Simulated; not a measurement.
# Na_i (6-fold void) (−1) in a 56-atom cell of Na2MoO4 (Fd-3m)

Aim: the structure, spin and electronic states of Na_i (6-fold void) in Na2MoO4 (Fd-3m) with charge −1. The model is a cell of 56 host atoms with 1 Na put in.

Main program and level: unnamed code; plane-wave PAW DFT, PBEsol; relaxation and single points of a defect supercell at fixed charge in a uniform background.

**1. The starting structure**

The cell holds 57 atoms: 17 Na, 8 Mo and 32 O. Its edges and angles: a = 9.086 Å, b = 9.086 Å, c = 9.086 Å, α = 90.0°, β = 90.0°, γ = 90.0°. It derives from Na2MoO4 (space group Fd-3m). Nearest the centre at fractional (0.397, 0.625, 0.353): Na57 at 0.00 Å, O36 at 1.98 Å, O54 at 1.98 Å, Mo20 at 1.99 Å, Mo22 at 1.99 Å, O49 at 2.19 Å, O26 at 2.19 Å, O30 at 2.37 Å. The cell carries charge −1.

Known beforehand: the electronic dielectric constant, 2.94, and the static one, 6.43, from a response run on this crystal (DFPT, PBEsol) at that run's own cell.

The cell's shortest repeat is 9.1 Å.

**2. Geometry, PBEsol**

Each atom starts 0.05 Å or so off its site in a random direction: a symmetric start keeps its symmetry, and would miss off-centre moves and Jahn–Teller distortions. Forces are taken at one point at (¼, ¼, ¼). The cell holds 1 electron more than the neutral one, with a uniform background that keeps it neutral on the whole.

A first try with fixed occupations did not converge (60 cycles in all, 22 s). This run has a Fermi–Dirac width of 0.01 eV.

The input, qm1.relax_smeared/input.yaml:

```yaml
crystal:
  lattice:
    - [9.08573038, 0.0, 0.0]
    - [0.0, 9.08573038, 0.0]
    - [0.0, 0.0, 9.08573038]
  atoms:
    - { symbol: Na, position: [0.125, 0.125, 0.125] }
    - { symbol: Na, position: [0.125, 0.625, 0.625] }
    - { symbol: Na, position: [0.625, 0.125, 0.625] }
    - { symbol: Na, position: [0.625, 0.625, 0.125] }
    - { symbol: Na, position: [0.125, 0.375, 0.375] }
    - { symbol: Na, position: [0.125, 0.875, 0.875] }
    - { symbol: Na, position: [0.625, 0.375, 0.875] }
    - { symbol: Na, position: [0.625, 0.875, 0.375] }
    - { symbol: Na, position: [0.375, 0.375, 0.125] }
    - { symbol: Na, position: [0.375, 0.875, 0.625] }
    - { symbol: Na, position: [0.875, 0.375, 0.625] }
    - { symbol: Na, position: [0.875, 0.875, 0.125] }
    - { symbol: Na, position: [0.375, 0.125, 0.375] }
    - { symbol: Na, position: [0.375, 0.625, 0.875] }
    - { symbol: Na, position: [0.875, 0.125, 0.875] }
    - { symbol: Na, position: [0.875, 0.625, 0.375] }
    - { symbol: Mo, position: [0.0, 0.0, 0.5] }
    - { symbol: Mo, position: [0.0, 0.5, 0.0] }
    - { symbol: Mo, position: [0.5, 0.0, 0.0] }
    - { symbol: Mo, position: [0.5, 0.5, 0.5] }
    - { symbol: Mo, position: [0.25, 0.25, 0.75] }
    - { symbol: Mo, position: [0.25, 0.75, 0.25] }
    - { symbol: Mo, position: [0.75, 0.25, 0.25] }
    - { symbol: Mo, position: [0.75, 0.75, 0.75] }
    - { symbol: O, position: [0.36275759, 0.36275759, 0.86275759] }
    - { symbol: O, position: [0.36275759, 0.86275759, 0.36275759] }
    - { symbol: O, position: [0.86275759, 0.36275759, 0.36275759] }
    - { symbol: O, position: [0.86275759, 0.86275759, 0.86275759] }
    - { symbol: O, position: [0.38724241, 0.11275759, 0.11275759] }
    - { symbol: O, position: [0.38724241, 0.61275759, 0.61275759] }
    - { symbol: O, position: [0.88724241, 0.11275759, 0.61275759] }
    - { symbol: O, position: [0.88724241, 0.61275759, 0.11275759] }
    - { symbol: O, position: [0.11275759, 0.11275759, 0.38724241] }
    - { symbol: O, position: [0.11275759, 0.61275759, 0.88724241] }
    - { symbol: O, position: [0.61275759, 0.11275759, 0.88724241] }
    - { symbol: O, position: [0.61275759, 0.61275759, 0.38724241] }
    - { symbol: O, position: [0.11275759, 0.38724241, 0.11275759] }
    - { symbol: O, position: [0.11275759, 0.88724241, 0.61275759] }
    - { symbol: O, position: [0.61275759, 0.38724241, 0.61275759] }
    - { symbol: O, position: [0.61275759, 0.88724241, 0.11275759] }
    - { symbol: O, position: [0.13724241, 0.13724241, 0.86275759] }
    - { symbol: O, position: [0.13724241, 0.63724241, 0.36275759] }
    - { symbol: O, position: [0.63724241, 0.13724241, 0.36275759] }
    - { symbol: O, position: [0.63724241, 0.63724241, 0.86275759] }
    - { symbol: O, position: [0.13724241, 0.36275759, 0.63724241] }
    - { symbol: O, position: [0.13724241, 0.86275759, 0.13724241] }
    - { symbol: O, position: [0.63724241, 0.36275759, 0.13724241] }
    - { symbol: O, position: [0.63724241, 0.86275759, 0.63724241] }
    - { symbol: O, position: [0.38724241, 0.38724241, 0.38724241] }
    - { symbol: O, position: [0.38724241, 0.88724241, 0.88724241] }
    - { symbol: O, position: [0.88724241, 0.38724241, 0.88724241] }
    - { symbol: O, position: [0.88724241, 0.88724241, 0.38724241] }
    - { symbol: O, position: [0.36275759, 0.13724241, 0.63724241] }
    - { symbol: O, position: [0.36275759, 0.63724241, 0.13724241] }
    - { symbol: O, position: [0.86275759, 0.13724241, 0.13724241] }
    - { symbol: O, position: [0.86275759, 0.63724241, 0.63724241] }
  supercell: [1, 1, 1]
  defects:
    - { interstitial: { symbol: Na, position: [0.397476, 0.625, 0.352524] } }
total_charge: -1
basis:
  ecutwfc: 420
  xc_grid: 2
hamiltonian:
  xc: pbesol
kpoints:
  mp_grid: { grid: [1, 1, 1], shift: [0.25, 0.25, 0.25] }
scf:
  occupations: { method: fermi_dirac, width: 0.01 }
  max_iter: 60
output:
  forces: true
  charged_corrections: { epsilon: 2.94, static_epsilon: 6.43 }
relax:
  f_tol: 0.02
  max_steps: 80
  random_displacement: { amplitude: 0.05, seed: 7113 }
checkpoint:
  write: "../qm1.relax_smeared.run"
  compress: false
  write_wavefunctions: true
  write_every: 100000
```

Command:

```
dft run input.yaml --threads 4 --pin off --max-ram 7536MiB --backend cpu --events-out ev --progress --plain --runs-dir out
```

Numbers of over 12 decimals in the logs are rounded to 6 here.

Output:

```text
[... repeated set-up lines and file paths are left out, and long positions are rounded to six places ...]
Engine: dft, x86_64-unknown-linux-gnu
Pseudopotentials: kind: paw
Pseudopotential: Na, paw, valence charge 9, recommended cutoff 420 eV (normal), Na.paw
Pseudopotential: Mo, paw, valence charge 14, recommended cutoff 420 eV (normal), Mo.paw
Pseudopotential: O, paw, valence charge 6, recommended cutoff 420 eV (normal), O.paw
Functional definition: PBEsol
  exchange = pbesol_x
  correlation = pbesol_c
Crystal: 57 atoms, lattice volume = 750.032 Å³
Basis set: ecut = 420 eV, 14771 PW (Γ), exchange–correlation on 128×128×128 points (8 copies of the dense FFT grid, shifted against one another)
Bands: 286, of which v1, the nominal top of the filled ones, is band 229 counted from 1 (228 counted from 0)
Symmetry: 1 space group operations
k-points: 1
Non-local potential: Na, projectors of the file, l = 0: 3, l = 1: 2, l = 2: 1
Non-local potential: Mo, projectors of the file, l = 0: 3, l = 1: 2, l = 2: 2, l = 3: 1
Non-local potential: O, projectors of the file, l = 0: 2, l = 1: 2, l = 2: 1
PAW form: soft (Blöchl's): semilocal exchange-correlation on the pseudo side does not see the compensation charge
PAW frozen core: Na, regenerated for the run's functional, and the local potential with it (the file was generated under x = pbe(κ = 0.804, μ = 0.219515), c = pbe(β = 0.066725))
PAW frozen core: Mo, regenerated for the run's functional, and the local potential with it (the file was generated under x = pbe(κ = 0.804, μ = 0.219515), c = pbe(β = 0.066725))
PAW frozen core: O, regenerated for the run's functional, and the local potential with it (the file was generated under x = pbe(κ = 0.804, μ = 0.219515), c = pbe(β = 0.066725))
PAW one-centre angular grid: Na, 110 points (default); XC on 64 Gauss nodes
PAW one-centre angular grid: Mo, 590 points (default); XC on 64 Gauss nodes
PAW one-centre angular grid: O, 110 points (default); XC on 64 Gauss nodes
Initial density: superposition of atomic densities (neutral atoms scaled as one to the charged cell's electrons: chi_scale 0, normalization atom), corrected by the library's trained network
Initial wavefunctions: pseudopotential atomic-orbital guess
Functional: x = pbesol(κ = 0.804, μ = 0.123457), c = pbesol(β = 0.046)
SCF iter   1: F=—  HF=-82235.429668 eV  |F-HF|=—  |Δ(HF+E_count)|=         —  Δρ=2.67e-2  dr2=7.92e0  ethr=1.77e-3  ⟨swp⟩=6.0  Hψ=999  notcnv=0  defer=37
preconditioner: auto → LDOS  [insulator: Δε(μ)=0.086 eV  Ē_g=15.901 eV  σ=0.010 eV  W_gap=0.97  n_scr=202 (ndim 8)  ℏωp=25.5 eV  f_vac=0.053  D(μ)=5.31/eV (n_scr^D=18)  ε∞_Penn≈3.6  β→1.0]
SCF iter   2: F=—  HF=-82237.925737 eV  |F-HF|=—  |Δ(HF+E_count)|=    2.50e0  Δρ=4.58e-2  dr2=1.89e1  ethr=1.73e-3  ⟨swp⟩=2.0  Hψ=524  notcnv=0  defer=43  recentre
SCF iter   3: F=—  HF=-82234.810013 eV  |F-HF|=—  |Δ(HF+E_count)|=    3.12e0  Δρ=2.37e-2  dr2=9.17e0  ethr=1.73e-3  ⟨swp⟩=2.0  Hψ=465  notcnv=0  defer=44
SCF iter   4: F=—  HF=-82234.487613 eV  |F-HF|=—  |Δ(HF+E_count)|=   3.22e-1  Δρ=2.09e-2  dr2=6.62e0  ethr=1.73e-3  ⟨swp⟩=2.0  Hψ=331  notcnv=0  defer=42
SCF iter   5: F=—  HF=-82234.499933 eV  |F-HF|=—  |Δ(HF+E_count)|=   1.23e-2  Δρ=1.98e-2  dr2=5.72e0  ethr=1.44e-3  ⟨swp⟩=1.0  Hψ=244  notcnv=0  defer=42
SCF iter   6: F=—  HF=-82234.501539 eV  |F-HF|=—  |Δ(HF+E_count)|=   1.61e-3  Δρ=2.00e-2  dr2=5.78e0  ethr=1.25e-3  ⟨swp⟩=1.0  Hψ=244  notcnv=0  defer=42
SCF iter   7: F=—  HF=-82234.452389 eV  |F-HF|=—  |Δ(HF+E_count)|=   4.91e-2  Δρ=1.42e-2  dr2=1.59e0  ethr=1.25e-3  ⟨swp⟩=1.0  Hψ=244  notcnv=0  defer=42
SCF iter   8: F=—  HF=-82234.426139 eV  |F-HF|=—  |Δ(HF+E_count)|=   2.62e-2  Δρ=1.24e-2  dr2=1.94e0  ethr=3.48e-4  ⟨swp⟩=1.0  Hψ=244  notcnv=0  defer=42
SCF iter   9: F=—  HF=-82234.379978 eV  |F-HF|=—  |Δ(HF+E_count)|=   4.62e-2  Δρ=1.12e-2  dr2=1.16e0  ethr=3.48e-4  ⟨swp⟩=1.0  Hψ=244  notcnv=0  defer=42
SCF iter  10: F=—  HF=-82234.344012 eV  |F-HF|=—  |Δ(HF+E_count)|=   3.60e-2  Δρ=9.90e-3  dr2=1.33e0  ethr=2.54e-4  ⟨swp⟩=2.0  Hψ=251  notcnv=0  defer=42
SCF iter  11: F=—  HF=-82234.326646 eV  |F-HF|=—  |Δ(HF+E_count)|=   1.74e-2  Δρ=8.22e-3  dr2=7.29e-1  ethr=2.54e-4  ⟨swp⟩=1.0  Hψ=329  notcnv=0  defer=42
SCF iter  12: F=—  HF=-82234.315111 eV  |F-HF|=—  |Δ(HF+E_count)|=   1.15e-2  Δρ=5.84e-3  dr2=6.63e-1  ethr=1.59e-4  ⟨swp⟩=2.0  Hψ=245  notcnv=0  defer=42
SCF iter  13: F=—  HF=-82234.305831 eV  |F-HF|=—  |Δ(HF+E_count)|=   9.28e-3  Δρ=3.95e-3  dr2=1.50e-1  ethr=1.45e-4  ⟨swp⟩=1.0  Hψ=244  notcnv=0  defer=42
SCF iter  14: F=—  HF=-82234.303659 eV  |F-HF|=—  |Δ(HF+E_count)|=   2.17e-3  Δρ=4.75e-3  dr2=4.19e-1  ethr=3.28e-5  ⟨swp⟩=1.0  Hψ=244  notcnv=0  defer=42  recentre
SCF iter  15: F=—  HF=-82234.299402 eV  |F-HF|=—  |Δ(HF+E_count)|=   4.26e-3  Δρ=3.11e-3  dr2=7.83e-2  ethr=3.28e-5  ⟨swp⟩=2.0  Hψ=245  notcnv=0  defer=42
SCF iter  16: F=—  HF=-82234.296808 eV  |F-HF|=—  |Δ(HF+E_count)|=   2.59e-3  Δρ=3.10e-3  dr2=1.08e-1  ethr=1.71e-5  ⟨swp⟩=2.0  Hψ=432  notcnv=0  defer=42
SCF iter  17: F=—  HF=-82234.294752 eV  |F-HF|=—  |Δ(HF+E_count)|=   2.06e-3  Δρ=1.37e-3  dr2=2.82e-2  ethr=1.71e-5  ⟨swp⟩=1.0  Hψ=244  notcnv=0  defer=42
SCF iter  18: F=—  HF=-82234.294260 eV  |F-HF|=—  |Δ(HF+E_count)|=   4.93e-4  Δρ=1.62e-3  dr2=3.54e-2  ethr=6.15e-6  ⟨swp⟩=1.0  Hψ=244  notcnv=0  defer=42
SCF iter  19: F=—  HF=-82234.293463 eV  |F-HF|=—  |Δ(HF+E_count)|=   7.97e-4  Δρ=7.14e-4  dr2=8.04e-3  ethr=6.15e-6  ⟨swp⟩=1.0  Hψ=244  notcnv=0  defer=42
SCF iter  20: F=—  HF=-82234.300875 eV  |F-HF|=—  |Δ(HF+E_count)|=   7.41e-3  Δρ=4.56e-4  dr2=2.91e-3  ethr=1.76e-6  ⟨swp⟩=1.0  Hψ=244  notcnv=0  defer=42
SCF iter  21: F=—  HF=-82234.300812 eV  |F-HF|=—  |Δ(HF+E_count)|=   6.37e-5  Δρ=6.25e-4  dr2=2.93e-3  ethr=6.35e-7  ⟨swp⟩=1.0  Hψ=286  notcnv=0  defer=42
SCF iter  22: F=—  HF=-82234.300672 eV  |F-HF|=—  |Δ(HF+E_count)|=   1.40e-4  Δρ=2.54e-4  dr2=8.09e-4  ethr=6.35e-7  ⟨swp⟩=1.0  Hψ=244  notcnv=0  defer=42
SCF iter  23: F=—  HF=-82234.300648 eV  |F-HF|=—  |Δ(HF+E_count)|=   2.45e-5  Δρ=1.79e-4  dr2=4.65e-4  ethr=1.77e-7  ⟨swp⟩=1.0  Hψ=244  notcnv=0  defer=42
SCF iter  24: F=—  HF=-82234.300621 eV  |F-HF|=—  |Δ(HF+E_count)|=   2.61e-5  Δρ=1.30e-4  dr2=2.07e-4  ethr=1.02e-7  ⟨swp⟩=1.0  Hψ=244  notcnv=0  defer=42
SCF iter  25: F=—  HF=-82234.300609 eV  |F-HF|=—  |Δ(HF+E_count)|=   1.23e-5  Δρ=8.72e-5  dr2=9.03e-5  ethr=4.53e-8  ⟨swp⟩=1.0  Hψ=244  notcnv=0  defer=42
SCF iter  26: F=—  HF=-82234.300607 eV  |F-HF|=—  |Δ(HF+E_count)|=   2.40e-6  Δρ=8.50e-5  dr2=6.60e-5  ethr=1.97e-8  ⟨swp⟩=1.0  Hψ=244  notcnv=0  defer=42
[...]
relax step   4: F+E_penalty+E_count = -82239.74422623 eV  Δ(F+E_penalty+E_count) = -1.325e-1 eV  max|allowed force component| = 5.089e-1 eV/Å  Δτ_max = 0.1778 Å  (17 SCF iters, dr2 threshold 1.73e-5 eV, accepted)
relax step   5: F+E_penalty+E_count = -82239.87953226 eV  Δ(F+E_penalty+E_count) = -1.353e-1 eV  max|allowed force component| = 1.267e-1 eV/Å  Δτ_max = 0.0860 Å  (16 SCF iters, dr2 threshold 1.62e-5 eV, accepted)
relax step   6: F+E_penalty+E_count = -82239.88516373 eV  Δ(F+E_penalty+E_count) = -5.631e-3 eV  max|allowed force component| = 9.448e-2 eV/Å  Δτ_max = 0.0398 Å  (17 SCF iters, dr2 threshold 1.00e-6 eV, accepted)
relax step   7: F+E_penalty+E_count = -82239.88436809 eV  Δ(F+E_penalty+E_count) = +7.956e-4 eV  max|allowed force component| = 1.310e-1 eV/Å  Δτ_max = 0.0334 Å  (16 SCF iters, dr2 threshold 5.58e-7 eV, rejected (line search))
relax step   8: F+E_penalty+E_count = -82239.88803420 eV  Δ(F+E_penalty+E_count) = -2.870e-3 eV  max|allowed force component| = 4.216e-2 eV/Å  Δτ_max = 0.0167 Å  (17 SCF iters, accepted)
SCF iter   1: F=—  HF=-82239.889458 eV  |F-HF|=—  |Δ(HF+E_count)|=         —  Δρ=1.67e-3  dr2=1.09e-2  ethr=1.72e-5  ⟨swp⟩=6.0  Hψ=718  notcnv=0  defer=41
SCF iter   2: F=—  HF=-82239.895188 eV  |F-HF|=—  |Δ(HF+E_count)|=   5.73e-3  Δρ=4.79e-3  dr2=7.20e-2  ethr=2.38e-6  ⟨swp⟩=2.0  Hψ=567  notcnv=0  defer=42  recentre
SCF iter   3: F=—  HF=-82239.888423 eV  |F-HF|=—  |Δ(HF+E_count)|=   6.76e-3  Δρ=1.07e-3  dr2=4.89e-3  ethr=2.38e-6  ⟨swp⟩=2.0  Hψ=482  notcnv=0  defer=42
SCF iter   4: F=—  HF=-82239.887910 eV  |F-HF|=—  |Δ(HF+E_count)|=   5.13e-4  Δρ=2.40e-4  dr2=6.55e-4  ethr=1.07e-6  ⟨swp⟩=2.0  Hψ=245  notcnv=0  defer=42
SCF iter   5: F=—  HF=-82239.887898 eV  |F-HF|=—  |Δ(HF+E_count)|=   1.17e-5  Δρ=2.38e-4  dr2=4.74e-4  ethr=1.43e-7  ⟨swp⟩=1.0  Hψ=244  notcnv=0  defer=42
SCF iter   6: F=—  HF=-82239.887874 eV  |F-HF|=—  |Δ(HF+E_count)|=   2.44e-5  Δρ=1.05e-4  dr2=1.91e-4  ethr=1.04e-7  ⟨swp⟩=1.0  Hψ=244  notcnv=0  defer=42
SCF iter   7: F=—  HF=-82239.887843 eV  |F-HF|=—  |Δ(HF+E_count)|=   3.09e-5  Δρ=5.36e-5  dr2=3.60e-5  ethr=4.18e-8  ⟨swp⟩=2.0  Hψ=246  notcnv=0  defer=42
SCF iter   8: F=—  HF=-82239.888873 eV  |F-HF|=—  |Δ(HF+E_count)|=   1.03e-3  Δρ=3.24e-5  dr2=1.06e-5  ethr=7.86e-9  ⟨swp⟩=2.0  Hψ=467  notcnv=0  defer=42
SCF iter   9: F=—  HF=-82239.888875 eV  |F-HF|=—  |Δ(HF+E_count)|=   1.18e-6  Δρ=1.56e-5  dr2=2.28e-6  ethr=2.30e-9  ⟨swp⟩=2.0  Hψ=421  notcnv=0  defer=42
SCF iter  10: F=—  HF=-82239.888874 eV  |F-HF|=—  |Δ(HF+E_count)|=   1.93e-7  Δρ=1.09e-5  dr2=1.48e-6  ethr=4.99e-10  ⟨swp⟩=2.0  Hψ=265  notcnv=0  defer=42
SCF iter  11: F=—  HF=-82239.888874 eV  |F-HF|=—  |Δ(HF+E_count)|=   4.74e-8  Δρ=8.20e-6  dr2=7.67e-7  ethr=3.23e-10  ⟨swp⟩=1.0  Hψ=244  notcnv=0  defer=42
SCF iter  12: F=—  HF=-82239.888874 eV  |F-HF|=—  |Δ(HF+E_count)|=   5.23e-8  Δρ=7.01e-6  dr2=6.52e-7  ethr=1.67e-10  ⟨swp⟩=2.0  Hψ=313  notcnv=0  defer=42
SCF iter  13: F=—  HF=-82239.888874 eV  |F-HF|=—  |Δ(HF+E_count)|=   3.52e-8  Δρ=4.75e-6  dr2=2.79e-7  ethr=1.42e-10  ⟨swp⟩=2.0  Hψ=245  notcnv=0  defer=42
SCF iter  14: F=—  HF=-82239.888874 eV  |F-HF|=—  |Δ(HF+E_count)|=   4.35e-9  Δρ=6.95e-6  dr2=2.97e-7  ethr=6.09e-11  ⟨swp⟩=2.0  Hψ=467  notcnv=0  defer=42
SCF iter  15: F=-82239.888874 eV  HF=-82239.888874 eV  |F-HF|=6.87e-8  |Δ(HF+E_count)|=   2.12e-8  Δρ=2.87e-6  dr2=8.42e-8  ethr=2.18e-11  ⟨swp⟩=3.0  Hψ=828  notcnv=0
SCF 9 converged in 15 iterations: F = -82239.888874 eV  dr2 = 8.42e-8
relax step   9: F+E_penalty+E_count = -82239.88887414 eV  Δ(F+E_penalty+E_count) = -8.399e-4 eV  max|allowed force component| = 1.181e-2 eV/Å  Δτ_max = 0.0120 Å  (15 SCF iters, accepted)
NSCF: frozen V_eff on 1 k-points
the band table was solved once a step of the walk had ended and its energy, with any forces and stress, was formed, with the checks that follow a solve (1014 applications of the Hamiltonian). They found nothing against the state; [...]
SCF converged after 15 iterations
Free energy (F): -82239.888874 eV
Harris-Foulkes:  -82239.888874 eV  (|F-HF|=6.87e-8)
Internal energy: -82239.867638 eV  (E = F + TS)
E sigma→0 (E₀):  -82239.878256 eV
Entropy (-TS):   -0.021237 eV (-0.373 meV/atom)
Fermi energy:    8.774818 eV
--- Per-component energies (eV) ---
  E_band       = -5600.184753
  E_kinetic    = 11167.303004
  E_local      = -42570.116020  (includes V_loc(G=0)·N_el)
  E_nonlocal   = 4668.835949
  E_hartree    = 14872.115964
  E_xc         = -4441.252920
  E_vxc        = -5659.044763  (∫ρ·V_xc dr)
  E_paw        = -34324.157781  (= ΣΔE_a)
  E_vpaw       = -2951.470189  (= ΣTr[D̂ρ^β])
  E_aug_tail   = 0.079614  (compensation charges beyond the density's cutoff)
  E_ewald      = -31616.408849
  E_core_change = 3.733402  (= ΣΔE_core)
  E_smearing   = -0.021237  (= −TS)
  E_closure    = -0.000000  (closes the sum)
  E_deformation_potential = -14.272951  (in the stress; not in F)
  Σ components = -82239.888874   (vs F -82239.888874, Δ=0.00e0)
--- Forces (eV/Å), atoms counted from 1 ---
  atom   1  Na    -0.00161412    -0.00170676    -0.00200009
  atom   2  Na    -0.00276063     0.00198343     0.00243591
  [... 1 atom left out ...]
  atom   4  Na     0.00260389     0.00182322    -0.00146625
  [... 15 atoms left out ...]
  atom  20  Mo     0.00857542     0.00216670    -0.00135488
  [... 1 atom left out ...]
  atom  22  Mo     0.00262929    -0.00698137    -0.01180475
  [... 3 atoms left out ...]
  atom  26  O      0.00397959     0.00383291     0.00343707
  [... 3 atoms left out ...]
  atom  30  O     -0.00215908    -0.00236325     0.00287540
  [... 5 atoms left out ...]
  atom  36  O      0.00025779     0.00182111    -0.00555782
  [... 5 atoms left out ...]
  atom  42  O     -0.00419721    -0.00095069     0.00437305
  [... 6 atoms left out ...]
  atom  49  O     -0.00187948     0.00029220    -0.00196872
  [... 4 atoms left out ...]
  atom  54  O     -0.00041531     0.00566550    -0.00084305
  [... 2 atoms left out ...]
  atom  57  Na    -0.00266100    -0.00033072     0.00435360
  max |Σ_I F_I| component: 8.17e-5 eV/Å
--- Charged-cell corrections in eV (Makov–Payne, q = -1.000 e, ε = 6.430) ---
  F (periodic)     = -82239.888874  (uncorrected; the corrections below are reported, never added to it)
  E_corr1          = +0.349668  (monopole, q²α_M/2εL)
  F Makov-Payne    = -82239.539206  (F + E_corr1; no measured alignment; for a localised charge, not one spread in a band: unchecked)
  no potential alignment in this run, which stands beside a crystal: run the host's input off dft write-host-input, and read the two finished runs by dft place-levels (neither reads a slab, a wire or a sheet, whose cell leaves a vacuum)
--- Band table (eV) ---
  k-point 0: bands = ["-55.7664", "-55.7655", "-55.6767", "-55.6765", [... 278 left out ...] "14.6004", "14.6063", "14.6751", "14.8518"]
--- Relaxed structure (9 steps of the walk, 8 accepted, 0 SCFs on fresh bases) ---
  F+E_penalty+E_count = -82239.88887414 eV   max|allowed force component| = 1.181e-2 eV/Å
  atoms:
    - { symbol: Na, position: [0.118839, 0.139275, 0.118599] }
    - { symbol: Na, position: [0.127377, 0.624125, 0.623606] }
    [... 1 atom left out ...]
    - { symbol: Na, position: [0.624419, 0.624185, 0.126429] }
    [... 15 atoms left out ...]
    - { symbol: Mo, position: [0.529128, 0.464876, 0.529723] }
    [... 1 atom left out ...]
    - { symbol: Mo, position: [0.221615, 0.783769, 0.221502] }
    [... 3 atoms left out ...]
    - { symbol: O, position: [0.348843, 0.872971, 0.348437] }
    [... 3 atoms left out ...]
    - { symbol: O, position: [0.403926, 0.593350, 0.621906] }
    [... 5 atoms left out ...]
    - { symbol: O, position: [0.622547, 0.592438, 0.404500] }
    [... 5 atoms left out ...]
    - { symbol: O, position: [0.129111, 0.655492, 0.346650] }
    [... 6 atoms left out ...]
    - { symbol: O, position: [0.402327, 0.375518, 0.402442] }
    [... 4 atoms left out ...]
    - { symbol: O, position: [0.346785, 0.655862, 0.128341] }
    [... 2 atoms left out ...]
    - { symbol: Na, position: [0.376428, 0.624185, 0.374409] }
```

It took 73 s on 4 threads of Intel Xeon 6975P-C (Granite Rapids), shared host; peak memory 1.6 GiB; 4.4 min of CPU time.

Step by step:

```tsv
step	energy less that of the first step (eV)	largest force component (eV/Å)
1	0.0000	10.9979
2	-3.9813	4.0337
3	-5.3112	0.5266
4	-5.4436	0.5089
5	-5.5789	0.1267
6	-5.5846	0.0945
7	-5.5838	0.1310
8	-5.5874	0.0422
9	-5.5883	0.0118
```

Relaxation step 7 was tried and not accepted.

The atoms that moved most (Å, from the sites as typed, ahead of the random displacement, the mean shift of all atoms taken out):

```tsv
atom	dx	dy	dz	length
O46	-0.282	0.274	-0.288	0.487
Mo22	-0.261	0.314	-0.265	0.487
O39	0.287	-0.273	0.282	0.486
Mo20	0.262	-0.312	0.264	0.485
Na57	-0.194	-0.001	0.193	0.273
O36	0.086	-0.178	0.151	0.248
O54	-0.148	0.176	-0.087	0.246
O42	-0.077	0.173	-0.153	0.243
```

The largest force component ends at 0.0118 eV/Å, within the tolerance of 0.02 eV/Å. The energy fell by 5.59 eV, counted from the randomly displaced start.

Neighbours of Na57 at the end:

```tsv
atom	distance (Å)
O54	2.270
O36	2.271
O42	2.279
O30	2.280
O49	2.286
O26	2.286
Mo22	2.452
Mo20	2.452
```

(Part 1 of 2 ends here.)

[Logs are printed without paths, hosts, clocks, repeated set-up lines and the standing remarks that a program may print on its own settings, such as how far it seeks lower states.]

[Hosts, paths, dates, database ids (printed as entryN), source tags and the programs' standing remarks are cut or masked in the printed files.]

[A defect's name tells the site on which it was built; relaxed atoms can leave that site.]

[For some hosts the program warned that the k-mesh of the response run may be too coarse for force constants and the static dielectric constant; such warnings are not shown here.]
